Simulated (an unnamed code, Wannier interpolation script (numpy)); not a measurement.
# CaHg: Hall response under strain, part 2 of 2

How sensitive is the Hall response of CaHg to the lattice?

unnamed code; PBE, plane waves, spinors with spin–orbit coupling; Wannier interpolation.

So far, spin Hall conductivity: step 4 (sums over the zone) 28; step 7 (Berry-phase sums) 41.

**8. The state with spin–orbit coupling, the unnamed code**

Level of this step: PBE plane-wave DFT on spinors with spin-orbit coupling, PAW potentials (unnamed code).

The cell is changed (volume strain -0.060, counted from the unstrained cell), and the chain is run anew.

The cell differs from the one that the last finished run ended in (a 3.828 → 3.678 Å, b 3.828 → 3.678 Å, c 3.828 → 3.678 Å).

The input, input.yaml:

```yaml
crystal:
  lattice:
    - [3.67800757, 0.0, 0.0]
    - [0.0, 3.67800757, 0.0]
    - [0.0, 0.0, 3.67800757]
  atoms:
    - { symbol: Ca, position: [0.0, 0.0, 0.0] }
    - { symbol: Hg, position: [0.5, 0.5, 0.5] }
kpoints:
  mp_grid: { grid: [6, 6, 6] }
  band_path:
    path:
      - [0.0, 0.0, 0.0]
      - [0.0, 0.5, 0.0]
      - [0.5, 0.5, 0.0]
      - [0.0, 0.0, 0.0]
      - [0.5, 0.5, 0.5]
      - [0.0, 0.5, 0.0]
    npoints: 15
scf:
  occupations: { method: fermi_dirac, width: 0.05 }
  n_extra_bands: 24
  max_iter: 120
hamiltonian:
  xc: pbe
magnetization:
  noncollinear: true
  spin_orbit: true
output:
  write_bands: true
  eigenvalues: true
checkpoint:
  write: ck
```

On the command line:

```bash
$ dft run input.yaml --threads 4 --pin off --max-ram 9216MiB --backend cpu --events-out ev --progress --plain --runs-dir out
```

Numbers of over 12 decimals in the logs are rounded to 6 here.

Output:

```text
[...]
Crystal: 2 atoms, lattice volume = 49.755 Å³
Basis set: ecut = 420 eV, 949 PW (Γ)
Bands: 54, of which v1, the nominal top of the filled ones, is band 30 counted from 1 (29 counted from 0)
Symmetry: 48 space group operations + 48 with time reversal
[...]
k-points: 20 of 216
Projection manifold: j_resolved (fully-relativistic pseudo-atomic orbitals)
[...]
k-point 0: bands = [... 26 lower, 5.6257, 5.6257, 13.7535, 13.7535, 13.7535, 13.7535, 15.6045, 15.6045, ... 20 higher]
  k-point 1: bands = [... 26 lower, 5.6031, 5.6031, 12.9502, 12.9502, 13.7187, 13.7187, 15.0127, 15.0127, ... 20 higher]
  k-point 2: bands = [... 26 lower, 5.9956, 5.9956, 10.6635, 10.6635, 13.6454, 13.6454, 14.3297, 14.3297, ... 20 higher]
  k-point 19: bands = [... 26 lower, 10.3588, 10.3588, 10.5414, 10.5414, 11.3353, 11.3353, 11.3353, 11.3353, ... 20 higher]
[key lines of the parts left out:]
SCF converged after 9 iterations
Magnetization: |M| = 0.0000 μB,  M = (+0.0000, +0.0000, +0.0000) μB
Free energy (F): -15672.150444 eV
Fermi energy:    11.944591 eV
```

It took 3.9 s on 4 threads of Intel Xeon 6975P-C (Granite Rapids), shared host; peak memory 0.59 GiB; 14 s of CPU time.

Numbers from this step:

| Item | Value |
| --- | --- |
| Fermi energy | 11.94 eV |

The run, held to time reversal, converged; its Fermi energy lies at 11.94 eV on this program's zero.

**9. The Wannier set**

The Wannier step is made anew for this run.

Trial orbitals: Ca 4s, Ca 4p, Ca 3d, Hg 6s, Hg 6p and Hg 5d (36 spinor functions). The windows are counted from the Fermi energy of the run before: outer to 29.2 eV above it, frozen to 3.0 eV.

input.yaml, the sections that differ from step 8:

```yaml
kpoints:
  mp_grid: { grid: [6, 6, 6] }
checkpoint:
  read: ck
output:
  wannier:
    kmesh: [4, 4, 4]
    projections:
      - { species: Ca, l: s, shell: 4 }
      - { species: Ca, l: p, shell: 4 }
      - { species: Ca, l: d, shell: 3 }
      - { species: Hg, l: s, shell: 6 }
      - { species: Hg, l: p, shell: 6 }
      - { species: Hg, l: d, shell: 5 }
    seedname: w
    disentanglement:
      window: [3.38, 41.14]
      frozen_window: [3.38, 14.94]
      conv_tol: 1.0e-07
      mix: 1.0
    minimise: true
    conv_tol: 1.0e-05
    max_iter: 1500
    write_tb: true
# crystal, scf, hamiltonian, magnetization: as in step 8
```

Output:

```text
[...]
Crystal: 2 atoms, lattice volume = 49.755 Å³
Basis set: ecut = 420 eV, 949 PW (Γ)
Bands: 54, of which v1, the nominal top of the filled ones, is band 30 counted from 1 (29 counted from 0)
Symmetry: 48 space group operations + 48 with time reversal
[...]
k-points: 20 of 216
Projection manifold: j_resolved (fully-relativistic pseudo-atomic orbitals)
[...]
k-point 2: bands = [... 26 lower, 5.9955, 5.9955, 10.6635, 10.6635, 13.6455, 13.6455, 14.3297, 14.3297, ... 20 higher]
  k-point 19: bands = [... 26 lower, 10.3587, 10.3587, 10.5414, 10.5414, 11.3353, 11.3353, 11.3353, 11.3353, ... 20 higher]
Wannier search: line search 1 of at most 1500: gauge-dependent spread (as the search counts it) 22.6451897 Å², largest recent change 9.4e0 Å² and fall left 9.5e-2 Å² against conv_tol 1.0e-5 Å², 0 stops escaped
[key lines of the parts left out:]
SCF converged after 3 iterations
Magnetization: |M| = 0.0000 μB,  M = (+0.0000, +0.0000, +0.0000) μB
Free energy (F): -15672.150444 eV
Fermi energy:    11.944594 eV
```

Run time: 11 s. Hardware: 4 threads; peak memory 0.81 GiB.

Numbers from this step:

- gauge-invariant spread: 34.95 Å²
- total spread: 43.25 Å²
- line searches of the spread: 39
- subspace iterations: 51
- mean miss of frozen states between mesh points: 0.004836 eV

The run warns that some states missed the solver's threshold; the test on the path below shows whether that reached the model.

**10. Berry-phase sums**

The script again builds its own model from the overlaps and sums it.

The input, berry.in:

```
seed = w
model = projections
fermi_energy = 11.94459
temperature = 300
threads = 4
electrons = 14
meshes = 28 28 28  56 56 56  84 84 84
reduce_mesh = true
outer_window = 3.38 40.88
frozen_window = 3.38 14.94
subspace_iterations = 15
spread_steps = 150
start = atomic
l_leaves_out = 2 5  # p shells of the metals
broadening = 0.1
bands_file = bands.tsv
path = 0 0 0  0 0.5 0  0.5 0.5 0  0 0 0  0.5 0.5 0.5  0 0.5 0
check_window = 1.5
```

On the command line:

```bash
$ python berry.py berry.in
```

Output:

```text
Wannier interpolation of Berry-phase quantities

 bands 88, functions 36, k-points 64 (4 4 4), neighbours 6
 states in the outer window: 64 to 70; frozen: 16 to 20
 subspace: Omega_I = 35.0190 A^2 after 15 iterations; least singular value of the projections 9.42e-02; spread descent 45 steps; share on the trial orbitals 0.9871
 total spread 57.2804 A^2
   n      centre (A)                     spread (A^2)
   1    0.0000    0.0000    0.0000     2.1125
   2   -0.0001    0.0001    0.0000     2.1125
   3    0.0000    0.0000   -0.0003     2.7230
   4    0.0000    0.0000   -0.0003     2.7230
   5    0.0000    0.0000    0.0000     2.7233
   6    0.0001    0.0000    0.0000     2.7233
[...]
sums are averaged over 96 operations of the point group (48 with time reversal)
 Fermi level of the model for 14 electrons at 300 K: 11.8869 eV (-58 meV from the typed one)

 bands on the path within 1.5 eV of the Fermi level: miss against the run's own, r.m.s. 31.1 meV, largest 75 meV (364 levels)
 model ready after 7 s

 anomalous Hall conductivity at the Fermi level (S/cm)
   mesh            T = 0: yz          zx          xy    |  T: yz          zx          xy       seconds   points summed
   28   28   28          0.0         0.0         0.0  |         0.0         0.0         0.0      12.2     21952
   56   56   56          0.0         0.0         0.0  |         0.0         0.0         0.0       4.4      7680
   84   84   84          0.0         0.0         0.0  |         0.0         0.0         0.0      10.2     18304
 mesh 28 28 28: spin Hall z:xy x:yz y:zx       9.7       9.7       9.7; orbital     686.9     686.9     686.9; Nernst   0.000   0.000   0.000
 mesh 56 56 56: spin Hall z:xy x:yz y:zx       9.6       9.6       9.6; orbital     685.9     685.9     685.9; Nernst   0.000   0.000   0.000
 mesh 84 84 84: spin Hall z:xy x:yz y:zx       9.9       9.9       9.9; orbital     686.1     686.1     686.1; Nernst   0.000   0.000   0.000
 largest part removed by the averaging on the shifted mesh 28 28 28 (noise of model and mesh): ahc 0, shc 3, ohc 3

 at the Fermi level, T = 300 K: states below 14.001, density of states 1.202 /eV a cell
[...]
plasma energies xx yy zz (eV):    5.670    5.670    5.670
[...]
spin Hall conductivity ((hbar/e) S/cm); rows current, columns field
   x         0.0        0.0        0.0
             0.0        0.0        9.9
             0.0       -9.9        0.0
   y         0.0        0.0       -9.9
             0.0        0.0        0.0
             9.9        0.0        0.0
   z         0.0        9.9        0.0
            -9.9        0.0        0.0
             0.0        0.0        0.0
 orbital (atom-centred) Hall conductivity ((hbar/e) S/cm); rows current, columns field
   x         0.0        0.0        0.0
             0.0        0.0      686.1
             0.0     -686.1        0.0
   y         0.0        0.0     -686.1
             0.0        0.0        0.0
           686.1        0.0        0.0
   z         0.0      686.1        0.0
          -686.1        0.0        0.0
             0.0        0.0        0.0
[...]
done after 34 s
```

Wall time 34 s (4 threads); peak memory 0.32 GiB.

Counting electrons on the dense mesh moves the Fermi energy by -58 meV from the typed one; the mesh and smearing of the self-consistent run and the miss of the model all enter. All sums of the script use the moved value.

The model follows the run's bands within 1.5 eV of the Fermi energy to 31 meV r.m.s. and 75 meV at worst, inside the 50 and 400 meV that were set as limits.

On the meshes from coarse to fine the spin Hall component z:xy at 300 K reads 10, 10 and 10 (hbar/e) S/cm. The value is small.

**11. Trends**

| run | spin Hall conductivity ((hbar/e) S/cm) | miss along the path near the Fermi energy, r.m.s. (eV) | core-minutes |
| --- | --- | --- | --- |
| unstrained | 28 | 0.0239 | 3.1 |
| volume strain +0.060 | 41 | 0.0226 | 2.9 |
| volume strain -0.060 | 10 | 0.0311 | 3.3 |

The runs together, line z:xy. The spin Hall conductivity, z:xy by shift of the Fermi energy, zero at the neutral filling; values in (hbar/e) S/cm:

| shift of the Fermi energy (eV) | unstrained | volume strain +0.060 | volume strain -0.060 |
| --- | --- | --- | --- |
| -1.50 | 4.8 | 2.4 | 13.2 |
| -1.40 | 5 | 2.7 | 13.2 |
| -1.35 | 5 | 2.7 | 14.1 |
| -1.25 | 4.8 | 2.5 | 21.3 |
| -1.20 | 5.1 | 2.2 | 28.6 |
| -1.10 | 12.2 | 1.1 | 57.8 |
| -1.00 | 34.4 | 3 | 97.3 |
| -0.95 | 52 | 8.3 | 113 |
| -0.85 | 82.4 | 30.5 | 118 |
| -0.75 | 54.4 | 34.5 | 74 |
| -0.70 | 31.5 | 13.1 | 56.4 |
| -0.60 | 16.3 | -4.9 | 37.7 |
| -0.55 | 14.8 | -4.7 | 14.3 |
| -0.45 | -4.6 | 0 | -54.6 |
| -0.35 | -71.4 | -18.7 | -87.8 |
| -0.30 | -89.4 | -54 | -96.2 |
| -0.20 | -84.7 | -72.4 | -90.6 |
| -0.10 | -18.9 | -5.7 | -35 |
| -0.05 | 7.3 | 20.7 | -9.8 |
| 0.00 | 27.7 | 40.8 | 9.9 |
| 0.05 | 44 | 56.8 | 25.8 |
| 0.10 | 57.4 | 69.5 | 38.9 |
| 0.20 | 77.8 | 88.3 | 59.4 |
| 0.30 | 92 | 101 | 74.5 |
| 0.35 | 97.4 | 105 | 80.4 |
| 0.45 | 105 | 110 | 89.8 |
| 0.55 | 108 | 111 | 96.2 |
| 0.60 | 109 | 110 | 97.8 |
| 0.70 | 106 | 104 | 99.1 |
| 0.75 | 103 | 98.6 | 98.2 |
| 0.85 | 93.5 | 84.4 | 93.3 |
| 0.95 | 77.5 | 64.1 | 83.4 |
| 1.00 | 67.3 | 51.4 | 75.8 |
| 1.10 | 41.2 | 22.3 | 56.2 |
| 1.20 | 8.9 | -10 | 29.2 |
| 1.25 | -9.1 | -23.6 | 12.9 |
| 1.35 | -46.1 | -31.2 | -24.1 |
| 1.40 | -61.5 | -29.4 | -44.1 |
| 1.50 | -71.7 | -24.6 | -83.1 |

The three components z:xy, x:yz and y:zx, in (ħ/e) S/cm:

| run | z:xy | x:yz | y:zx |
| --- | --- | --- | --- |
| unstrained | 28 | 28 | 28 |
| volume strain +0.060 | 41 | 41 | 41 |
| volume strain -0.060 | 10 | 10 | 10 |

**12. Results**

| Quantity | Value |
| --- | --- |
| spin Hall conductivity z:xy, unstrained | 28 (hbar/e) S/cm |
| spin Hall conductivity z:xy, volume strain +0.060 | 41 (hbar/e) S/cm |
| spin Hall conductivity z:xy, volume strain -0.060 | 10 (hbar/e) S/cm |

The three components, equal by symmetry, span 10 to 41 (ħ/e) S/cm over the 3 runs whose values stand. Atoms moved with the cell and were not relaxed. The key l_leaves_out is set in some of the runs alone, so the orbital Hall values in their logs rest on different operators. Some of the Wannier steps also ran the program's own minimisation, which adds to their cost and isn't used in the sums. Only the intrinsic part is computed; wherever there are carriers, scattering adds side-jump and skew parts of either sign. The cell comes from a database of computed structures and need not be a phase that has been made.

[Logs and program files are shortened in this print: banners, set-up blocks, solver, clock and traceback lines can be left out without a mark of their own.]

[Logs are printed without paths, hosts, clocks, repeated set-up lines and the standing remarks that a program may print on its own settings, such as how far it seeks lower states.]

[Hosts, paths, dates, database ids (printed as entryN), source tags and the programs' standing remarks are cut or masked in the printed files.]

[Where a cell is said to come from a database of computed structures, the database is the Materials Project.]

[Lattice constants of own cells that a recipe calls measured were typed without a cited source.]
